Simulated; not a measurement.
Two G0W0 runs on In2S3 (R-3c).

The structure is trigonal, space group R-3c (No. 167). The conventional cell has a = 6.561 Å, b = 6.561 Å, c = 17.570 Å, α = 90.00°, β = 90.00°, γ = 120.00°. In has 6 S at 2.55 to 2.69 Å nearest. Nearest to S lie 4 In at 2.55 to 2.69 Å. Farther neighbours and most contacts between anions are not listed.

```xyz
10
Lattice="3.2805 1.8940 5.8567 -3.2805 1.8940 5.8567 0.0000 -3.7880 5.8567" Properties=species:S:1:pos:R:3 pbc="T T T"
In    0.0000    0.0000    6.2440
In    0.0000    0.0000    2.5410
In    0.0000    0.0000   11.3260
In    0.0000    0.0000   15.0290
S    -1.3326    1.8940   10.2492
S    -0.9740   -2.1010   10.2492
S     2.3065    0.2070   10.2492
S     1.3326   -1.8940    7.3208
S     0.9740    2.1010    7.3208
S    -2.3065   -0.2070    7.3208
```

Geometry: measured cell, ions relaxed with LDA. The runs that relaxed it are not among those shown.

The first (start LDA+U(In-d,5), 2×2×2 mesh, 910 empty bands, screening to 150 eV, PAW set soft_1 files; 1 × NVIDIA H100 80GB HBM3 (shared by 6 runs) with 2 threads of AMD EPYC 7R13 (Zen 3), shared host) gave, on its mesh: starting gap 0.51 eV, G0W0 gap 1.20 eV, RPA ε∞ (mean) 42.00, 12 s.

The second changes start from LDA+U(In-d,5) to LDA+U(In-d,6). What does it give?

It gave: starting gap 0.52 eV, G0W0 gap 1.21 eV, RPA ε∞ (mean) 41.69, 18 s. The G0W0 gap moves by +0.01 eV, +0.01 eV from the start and +0.001 eV from the correction. Σc changes by −0.002 eV at the valence top and +0.001 eV at the conduction bottom, and Σx − Vxc between them by −0.002 eV.

Limits: not at the basis limit; mesh may overstate the screening; no spin-orbit coupling; coarse k mesh.

[Paths, hosts, dates, memory and timing lines, banners, echoed tables and standing remarks are left out of the program output.]

[Logs are printed without paths, hosts, clocks, repeated set-up lines and the standing remarks that a program may print on its own settings, such as how far it seeks lower states.]

[Runs of the session that timed out or met a known fault of the program may be left out.]

[Cells called generated may have been cut or substituted from an entry of the Crystallography Open Database or the Materials Project.]

[Hosts, paths, dates, database ids (printed as entryN), source tags and the programs' standing remarks are cut or masked in the printed files.]
